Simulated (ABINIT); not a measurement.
## HfS2 (P-3m1): how ε∞ follows the gap

The empty bands of HfS2 (P-3m1) are shifted up rigidly by Δ, and ε∞ along x is computed for each shift. x, y and z are the Cartesian axes of the input cell.

Cell: a, b, c = 3.640, 3.640, 6.056 Å (primitive vectors), 3 atoms.

Method: ABINIT 10.8.3, PBE, independent particles, k-mesh 12×12×6, Lorentzian half width 0.04 eV.

Launch of the response step: `optic optic.abi`. The series took 7.3 min in all, its band step included, on 4 threads of AMD EPYC (Zen 3) (shared host).

```tsv
Δ (eV)	ε∞ along x
0.00	?
0.40	9.347
0.80	8.638
1.20	8.055
1.60	7.566
2.00	7.148
```

With one effective transition at E₀ and fixed dipole strength, ε∞ − 1 = A/(E₀ + Δ), so 1/(ε∞ − 1) is linear in Δ.

Working, on the rows shown:

| x = Δ (eV) | y = 1/(ε∞ − 1) |
| --- | --- |
| 0.4 | 0.119804 |
| 0.8 | 0.130924 |
| 1.2 | 0.141743 |
| 1.6 | 0.1523 |
| 2 | 0.162655 |

Means: x̄ = 1.2, ȳ = 0.14149. Σ(x − x̄)(y − ȳ) = 0.04283, Σ(x − x̄)² = 1.6. Slope = 0.04283 / 1.6 = 0.02677; intercept = ȳ − slope · x̄ = 0.10936. Turned back into ε∞ along x, the line misses the rows shown by at most 0.018.

Problem. What does the fit predict for the withheld row, and how well does it do?

Solution. At x = 0 the line gives y = 0.10936, that is 10.144. The run gave 10.235, so the extrapolation is off by 0.091, 3 % of the range in the table.

Refitted with all rows, the slope is 0.02715 and the intercept 0.1088. These give E₀ = intercept/slope = 4.0 eV, far above the least direct gap of 1.94 eV: most of the screening comes from transitions well over the edge. Over the first step ε∞ falls by 22 % per eV. Excitons are left out and so are local fields; PBE gaps are as a rule too small. The values come from a sum over the points of one k-mesh and carry its error, which grows as the direct gap shrinks. Spin-orbit coupling is left out.

[Logs are printed without paths, hosts, clocks, repeated set-up lines and the standing remarks that a program may print on its own settings, such as how far it seeks lower states.]
